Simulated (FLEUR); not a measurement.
# Collinear magnetic orders of HoHg with FLEUR, part 3 of 3

Aim: find out whether HoHg carries moments, and which collinear order costs least.

FLEUR MaX-R8.1; PBE with U = 4.3 eV, J = 0.7 eV on Ho f; all-electron FLAPW, Dirac cores, scalar-relativistic bands.

So far, largest spin moment in the muffin-tin sphere (μB): step 2 (run 1 (ferro +)) 3.98; step 3 (run 2 (antiferro q=(1/2,1/2,1/2) +-)) 3.91; step 4 (run 3 (antiferro q=(0,1/2,1/2) +-)) 3.93; step 5 (start 4: antiferro q=(0,0,1/2) +-) 3.95.

### Step 6. Order 5, typed as no spin polarisation

A spinless run shows what the cell costs with no moments; under a U that can hold a penalty on part-filled orbitals beside the lost exchange.

The k list default-1 (kpts.xml, not shown) is a Γ-centred 8×8×8 mesh.

inp.xml

```
<?xml version="1.0" encoding="UTF-8" standalone="no"?>
<fleurInput fleurInputVersion="0.39">
   <comment>
      HoHg
   </comment>
   <calculationSetup>
      <cutoffs Kmax="3.6" Gmax="10.8" GmaxXC="10.8" numbands="0"/>
      <scfLoop itmax="130" minDistance="0.0001" maxIterBroyd="15" imix="Anderson" alpha="0.05" precondParam="0.0" spinf="2.0" sdNocoIR="T"/>
      <coreElectrons ctail="T" frcor="F" kcrel="0" coretail_lmax="0"/>
      <xcFunctional name="pbe" relativisticCorrections="F"/>
      <magnetism jspins="1"/>
      <soc l_soc="F" theta="0.0" phi="0.0" spav="F"/>
      <expertModes spex="0" secvar="F"/>
      <geometryOptimization l_f="F" forcealpha="1.0" forcemix="BFGS" epsdisp="0.00001" epsforce="0.00001"/>
      <ldaU l_linMix="F" mixParam="0.05" spinf="1.0"/>
   </calculationSetup>
   <cell>
      <bzIntegration valenceElectrons="39.0" mode="hist" fermiSmearingEnergy="0.00293995">
         <kPointListSelection listName="default-1"/>
         <xi:include xmlns:xi="http://www.w3.org/2001/XInclude" href="kpts.xml"> </xi:include>
      </bzIntegration>
      <xi:include xmlns:xi="http://www.w3.org/2001/XInclude" href="sym.xml"> </xi:include>
      <bulkLattice scale="1.0">
         <bravaisMatrix>
            <row-1>    6.8899414502915990     0.0000000000000000     0.0000000000000000</row-1>
            <row-2>    0.0000000000000000     6.8899414502915990     0.0000000000000000</row-2>
            <row-3>    0.0000000000000000     0.0000000000000000     6.8899414502915990</row-3>
         </bravaisMatrix>
      </bulkLattice>
   </cell>
   <atomSpecies>
      <species name="Holmium (Ho)" element="Ho" atomicNumber="67">
         <mtSphere radius="2.8" gridPoints="925" logIncrement="0.014"/>
         <atomicCutoffs lmax="10" lnonsphr="8"/>
         <electronConfig flipSpins="F">
            <coreConfig>(1s1/2) (2s1/2) (2p1/2) (2p3/2) (3s1/2) (3p1/2) (3p3/2) (4s1/2) (3d3/2) (3d5/2) (4p1/2) (4p3/2) (4d3/2) (4d5/2)</coreConfig>
            <valenceConfig>(5s1/2) (5p1/2) (5p3/2) (6s1/2) (4f5/2) (4f7/2)</valenceConfig>
            <stateOccupation state="(4f5/2)" spinUp="2.357143" spinDown="2.357143"/>
            <stateOccupation state="(4f7/2)" spinUp="3.142857" spinDown="3.142857"/>
         </electronConfig>
         <energyParameters s="6" p="6" d="5" f="4"/>
         <ldaU l="3" U="4.3" J="0.7" l_amf="F"/>
         <lo type="SCLO" l="0" n="5" eDeriv="0"/>
         <lo type="SCLO" l="1" n="5" eDeriv="0"/>
      </species>
      <species name="Mercury (Hg)" element="Hg" atomicNumber="80">
         <mtSphere radius="2.8" gridPoints="925" logIncrement="0.015"/>
         <atomicCutoffs lmax="10" lnonsphr="8"/>
         <electronConfig flipSpins="F">
            <coreConfig>(1s1/2) (2s1/2) (2p1/2) (2p3/2) (3s1/2) (3p1/2) (3p3/2) (4s1/2) (3d3/2) (3d5/2) (4p1/2) (4p3/2) (5s1/2) (4d3/2) (4d5/2) (4f5/2) (4f7/2)</coreConfig>
            <valenceConfig>(5p1/2) (5p3/2) (6s1/2) (5d3/2) (5d5/2)</valenceConfig>
         </electronConfig>
         <energyParameters s="6" p="6" d="5" f="5"/>
         <lo type="SCLO" l="1" n="5" eDeriv="0"/>
      </species>
   </atomSpecies>
   <atomGroups>
      <atomGroup species="Holmium (Ho)">
         <relPos label="                   1">1.000/2.000 1.000/2.000 1.000/2.000</relPos>
         <force calculate="T" relaxXYZ="TTT"/>
      </atomGroup>
      <atomGroup species="Mercury (Hg)">
         <relPos label="                   2">.0000000000 .0000000000 .0000000000</relPos>
         <force calculate="T" relaxXYZ="TTT"/>
      </atomGroup>
   </atomGroups>
   <output dos="F" band="F" slice="F">
      <bandDOS minEnergy="-.5*Htr" maxEnergy="0.5*Htr" sigma="0.015" storeEVData="T"/>
      <plotting iplot="0" polar="F">
         <plot TwoD="T" vec1="  1.0  0.0  0.0" vec2="  0.0  1.0  0.0" vec3="  0.0  0.0  1.0" zero="  0.0  0.0  0.0" file="plot"/>
      </plotting>
      <moessbauerParams electricFieldGradient="F" isomerShift="F" coreHyperfine="F" valenceHyperfine="F"/>
   </output>
</fleurInput>
```

crystal.txt

```
HoHg
&input film=F cartesian=F /
3.64600000000  0.00000000000  0.00000000000
0.00000000000  3.64600000000  0.00000000000
0.00000000000  0.00000000000  3.64600000000
1.8897261246
1.0 1.0 1.0

2
67 0.50000000000  0.50000000000  0.50000000000
80 0.00000000000  0.00000000000  0.00000000000

&kpt div1=8 div2=8 div3=8 gamma=T /
```

Launch:

```
$ OMP_NUM_THREADS=1 inpgen -f crystal.txt > inpgen.log  # inp.xml is then edited as shown
$ OMP_NUM_THREADS=1 mpirun -n 4 fleur_MPI > fleur.log
```

Log:

```text
[banner, memory and clock lines left out]
Welcome to FLEUR        (www.flapw.de)
      MaX-Release 8.1          (www.max-centre.eu)

 ========== k-point set info ==========
 Selected k-point list: default-1
 k-point list type: mesh
 0 x 0 x 0
 Number of k points: 36

 [... set-up left out ...]
 no density matrix found ... skipping LDA+U
 Reset of history
 Iteration:     1   Distance:      69.80375756 me/bohr^3
 Iteration:     2   Distance:      43.88403909 me/bohr^3
 Iteration:     3   Distance:      45.20565389 me/bohr^3
 Iteration:     4   Distance:      42.46037958 me/bohr^3
[...]
<sumOfEigenvalues value="   -19844.6044679064">
               <coreElectrons value="-19834.1449958091"/>
               <valenceElectrons value="-10.4594720973"/>
            </sumOfEigenvalues>
         [... left out ...]
            <freeEnergy value="-32290.1819585907"/>
            <extrapolationTo0K value="-32290.1766965445"/>
         </totalEnergy>
         [... left out ...]
         <ldaUDensityMatrixConvergence>
            <distance spin="1" distance="0.000005"/>
         </ldaUDensityMatrixConvergence>
         <densityConvergence units="me/bohr^3">
            <chargeDensity spin="1" distance="0.0000724124"/>
         </densityConvergence>
      </iteration>
```

The job ended after 14 s (4 MPI ranks of Intel Xeon Platinum 8488C (Sapphire Rapids), shared host; peak memory 0.22 GiB).

This step gave:

```yaml
free_energy: -878660.6132 eV
program_s_band_gap_on_this_mesh_in_a_metal_only_a_level_spacing: 0.001221 eV
final_state: non-magnetic (no spin polarisation)
```

It lies 5266 meV a seeded atom over the first start.

### Step 7. Ranking

Free energies are divided by the number of seeded atoms, so that cells of unlike size compare. Wavevectors q in the names are fractions of the primitive cell's reciprocal vectors.

Orders:

```
                       start        final state  typed order kept  energy over the lowest (meV a seeded atom)  largest sphere moment (μB)  net moment (μB a primitive cell)  mesh matched  CPU time (s)
                     ferro +      ferromagnetic               yes                                           0                       3.981                             4.109           yes           111
antiferro q=(1/2,1/2,1/2) +-  antiferromagnetic               yes                                       9.863                       3.909                                 0           yes         534.4
  antiferro q=(0,1/2,1/2) +-  antiferromagnetic               yes                                       8.017                       3.928                                 0           yes          1036
    antiferro q=(0,0,1/2) +-  antiferromagnetic               yes                                       5.175                       3.951                                 0           yes         675.8
        no spin polarisation       non-magnetic                 -                                        5266                           0                                 0           yes         54.66
```

### Step 8. Spin–orbit coupling, moments along [001]

Spin–orbit coupling ties the spins to the lattice and lets orbital moments form.

A new self-consistent run of the start ferro +, with the moments along z. Here n_mmp_mat seeds f states of whole m by Hund's three rules.

inp.xml

```
<?xml version="1.0" encoding="UTF-8" standalone="no"?>
<fleurInput fleurInputVersion="0.39">
   <comment>
      HoHg
   </comment>
   <calculationSetup>
      <cutoffs Kmax="3.6" Gmax="10.8" GmaxXC="10.8" numbands="79"/>
      <scfLoop itmax="130" minDistance="0.0001" maxIterBroyd="15" imix="Anderson" alpha="0.05" precondParam="0.0" spinf="2.0" sdNocoIR="T"/>
      <coreElectrons ctail="T" frcor="F" kcrel="0" coretail_lmax="0"/>
      <xcFunctional name="pbe" relativisticCorrections="F"/>
      <magnetism jspins="2"/>
      <soc l_soc="T" theta="0.0" phi="0.0" spav="F"/>
      <expertModes spex="0" secvar="F"/>
      <geometryOptimization l_f="F" forcealpha="1.0" forcemix="BFGS" epsdisp="0.00001" epsforce="0.00001"/>
      <ldaU l_linMix="F" mixParam="0.05" spinf="1.0"/>
   </calculationSetup>
   <cell>
      <bzIntegration valenceElectrons="39.0" mode="hist" fermiSmearingEnergy="0.00293995">
         <kPointListSelection listName="default-1"/>
         <xi:include xmlns:xi="http://www.w3.org/2001/XInclude" href="kpts.xml"> </xi:include>
      </bzIntegration>
      <xi:include xmlns:xi="http://www.w3.org/2001/XInclude" href="sym.xml"> </xi:include>
      <bulkLattice scale="1.0">
         <bravaisMatrix>
            <row-1>    6.8899414502915990     0.0000000000000000     0.0000000000000000</row-1>
            <row-2>    0.0000000000000000     6.8899414502915990     0.0000000000000000</row-2>
            <row-3>    0.0000000000000000     0.0000000000000000     6.8899414502915990</row-3>
         </bravaisMatrix>
      </bulkLattice>
   </cell>
   <atomSpecies>
      <species name="Holmium (H4.001" element="Ho" atomicNumber="67">
         <mtSphere radius="2.8" gridPoints="925" logIncrement="0.014"/>
         <atomicCutoffs lmax="10" lnonsphr="8"/>
         <electronConfig flipSpins="F">
            <coreConfig>(1s1/2) (2s1/2) (2p1/2) (2p3/2) (3s1/2) (3p1/2) (3p3/2) (4s1/2) (3d3/2) (3d5/2) (4p1/2) (4p3/2) (4d3/2) (4d5/2)</coreConfig>
            <valenceConfig>(5s1/2) (5p1/2) (5p3/2) (6s1/2) (4f5/2) (4f7/2)</valenceConfig>
            <stateOccupation state="(4f5/2)" spinUp="3.0" spinDown="1.7142857142857"/>
            <stateOccupation state="(4f7/2)" spinUp="4.0" spinDown="2.2857142857143"/>
         </electronConfig>
         <energyParameters s="6" p="6" d="5" f="4"/>
         <ldaU l="3" U="4.3" J="0.7" l_amf="F"/>
         <lo type="SCLO" l="0" n="5" eDeriv="0"/>
         <lo type="SCLO" l="1" n="5" eDeriv="0"/>
      </species>
      <species name="Mercury (Hg)" element="Hg" atomicNumber="80">
         <mtSphere radius="2.8" gridPoints="925" logIncrement="0.015"/>
         <atomicCutoffs lmax="10" lnonsphr="8"/>
         <electronConfig flipSpins="F">
            <coreConfig>(1s1/2) (2s1/2) (2p1/2) (2p3/2) (3s1/2) (3p1/2) (3p3/2) (4s1/2) (3d3/2) (3d5/2) (4p1/2) (4p3/2) (5s1/2) (4d3/2) (4d5/2) (4f5/2) (4f7/2)</coreConfig>
            <valenceConfig>(5p1/2) (5p3/2) (6s1/2) (5d3/2) (5d5/2)</valenceConfig>
         </electronConfig>
         <energyParameters s="6" p="6" d="5" f="5"/>
         <lo type="SCLO" l="1" n="5" eDeriv="0"/>
      </species>
   </atomSpecies>
   <atomGroups>
      <atomGroup species="Holmium (H4.001">
         <relPos label="                   1">1.000/2.000 1.000/2.000 1.000/2.000</relPos>
         <force calculate="T" relaxXYZ="TTT"/>
      </atomGroup>
      <atomGroup species="Mercury (Hg)">
         <relPos label="                   2">.0000000000 .0000000000 .0000000000</relPos>
         <force calculate="T" relaxXYZ="TTT"/>
      </atomGroup>
   </atomGroups>
   <output dos="F" band="F" slice="F">
      <bandDOS minEnergy="-.5*Htr" maxEnergy="0.5*Htr" sigma="0.015" storeEVData="T"/>
      <plotting iplot="0" polar="F">
         <plot TwoD="T" vec1="  1.0  0.0  0.0" vec2="  0.0  1.0  0.0" vec3="  0.0  0.0  1.0" zero="  0.0  0.0  0.0" file="plot"/>
      </plotting>
      <moessbauerParams electricFieldGradient="F" isomerShift="F" coreHyperfine="F" valenceHyperfine="F"/>
   </output>
</fleurInput>
```

crystal.txt

```
HoHg
&input film=F cartesian=F /
3.64600000000  0.00000000000  0.00000000000
0.00000000000  3.64600000000  0.00000000000
0.00000000000  0.00000000000  3.64600000000
1.8897261246
1.0 1.0 1.0

2
67 0.50000000000  0.50000000000  0.50000000000 : 4.001
80 0.00000000000  0.00000000000  0.00000000000

&soc 0.0000000 0.0000000 /
&kpt div1=8 div2=8 div3=8 gamma=T /
```

Log:

```text
[banner, memory and clock lines left out]
Welcome to FLEUR        (www.flapw.de)
      MaX-Release 8.1          (www.max-centre.eu)

 ========== k-point set info ==========
 Selected k-point list: default-1
 k-point list type: mesh
 0 x 0 x 0
 Number of k points: 92

 [... set-up left out ...]
 Iteration:     1   Distance:      34.10766142 me/bohr^3
 Iteration:     2   Distance:      27.68921038 me/bohr^3
 Iteration:     3   Distance:      24.29481635 me/bohr^3
 Iteration:     4   Distance:      49.13231905 me/bohr^3
 Iteration:     5   Distance:      31.83100938 me/bohr^3
 Iteration:     6   Distance:      25.52912196 me/bohr^3
 Iteration:     7   Distance:      30.35422884 me/bohr^3
 Iteration:     8   Distance:      24.89503425 me/bohr^3
 Iteration:     9   Distance:      17.42372169 me/bohr^3
 Iteration:    10   Distance:      17.92858098 me/bohr^3
[... 63 iterations left out ...]
 Iteration:    74   Distance:       0.00019650 me/bohr^3
 Iteration:    75   Distance:       0.00010696 me/bohr^3
 Iteration:    76   Distance:       0.00010587 me/bohr^3
 Iteration:    77   Distance:       0.00030689 me/bohr^3
 Iteration:    78   Distance:       0.00077837 me/bohr^3
 Iteration:    79   Distance:       0.00111242 me/bohr^3
 Iteration:    80   Distance:       0.00061238 me/bohr^3
 Iteration:    81   Distance:       0.00060414 me/bohr^3
 Iteration:    82   Distance:       0.00035331 me/bohr^3
 Iteration:    83   Distance:       0.00001766 me/bohr^3

 ********************************************************************
 Run finished successfully
 Stop message:
   all done
 ********************************************************************

--- out.xml (last complete iteration) ---
<iteration numberForCurrentRun="   83" overallNumber="   83">
         [... left out ...]
         <bandgap value="0.0000000000" units="eV"/>
         <sumValenceSingleParticleEnergies value="-11.8786881018" units="Htr"/>
         <FermiEnergy value="0.4189552985" units="Htr"/>
         [... left out ...]
         <magneticMomentsInMTSpheres units="muBohr">
            <globalMagMoment atomType="1" vec="0.00000   0.00000   3.71126"/>
            <globalMagMoment atomType="2" vec="0.00000   0.00000   0.00154"/>
         </magneticMomentsInMTSpheres>
         <orbitalMomentsInMTSpheres units="muBohr">
            <globalMagMoment atomType="1" vec="0.00000   0.00000   5.81428"/>
            <globalMagMoment atomType="2" vec="0.00000   0.00000  -0.00145"/>
         </orbitalMomentsInMTSpheres>
         [... left out ...]
         <totalEnergy value="   -32290.4353573517" units="Htr">
            <sumOfEigenvalues value="   -19849.6180889231">
               <coreElectrons value="-19837.7394008213"/>
               <valenceElectrons value="-11.8786881018"/>
            </sumOfEigenvalues>
         [... left out ...]
            <freeEnergy value="-32290.4383492582"/>
            <extrapolationTo0K value="-32290.4368533050"/>
         </totalEnergy>
         [... left out ...]
         <ldaUDensityMatrixConvergence>
            <distance spin="1" distance="0.000000"/>
            <distance spin="2" distance="0.000001"/>
         </ldaUDensityMatrixConvergence>
         <densityConvergence units="me/bohr^3">
            <chargeDensity spin="1" distance="0.0000037223"/>
            <chargeDensity spin="2" distance="0.0000169196"/>
            <overallChargeDensity distance="0.0000176648"/>
            <spinDensity distance="0.0000169768"/>
         </densityConvergence>
      </iteration>
```

Wall time 6.1 min (4 MPI ranks); peak memory 0.45 GiB.

This step gave:

```yaml
free_energy: -878667.5900 eV
program_s_band_gap_on_this_mesh_in_a_metal_only_a_level_spacing: 0 eV
magnetization: 3.755 μB
final_state: ferromagnetic
largest_moment: 3.711 μB
orbital_moment_along_the_spin: 5.814 μB
```

Orbital moment in the sphere, along the spin axis by atom:

```
atom  orbital moment in the sphere, along the spin axis (μB)
 Ho1                                                    5.81
 Hg2                                                    0.00
```

### Step 9. What came out

```
lowest state found                                                          : ferromagnetic (typed ferro +)
largest site spin moment                                                    : 3.98 μB
next finished state                                                         : antiferromagnetic, 5.18 meV a seeded atom higher
spinless run over the lowest (under a U no clean measure of the moments)    : 5266 meV a seeded atom
orbital moment on the atom of largest spin, along its spin (spin–orbit run) : 5.81 μB
spin plus orbital moment                                                    : Ho 9.53 μB
```

In words: The lowest state found is ferromagnetic, reached from the start ferro +, with moments up to 3.98 μB. The next finished state costs 5.2 meV a seeded atom. Under a U a spinless run can be left with part-filled orbitals, which the U penalises, or fall into a low-spin state, so its energy is no clean measure of what the moments gain. The orbital moment is parallel to the spin, as Hund's third rule has it for a shell over half filled. The f shell was seeded by Hund's rules, so the run need not end in the lowest state; crystal-field states that mix several m can carry less. This is the lowest of 5 finished starts, no proof of the ground state. Open f shells have many stationary orbital fillings, so the state need not be the lowest, and spin-only moments miss the orbital part.

[Logs and program files are shortened in this print: banners, set-up blocks, solver, clock and traceback lines can be left out without a mark of their own.]

[Logs are printed without paths, hosts, clocks, repeated set-up lines and the standing remarks that a program may print on its own settings, such as how far it seeks lower states.]

[Hosts, paths, dates, database ids (printed as entryN), source tags and the programs' standing remarks are cut or masked in the printed files.]

[Where a cell is said to come from a database of computed structures, the database is the Materials Project.]
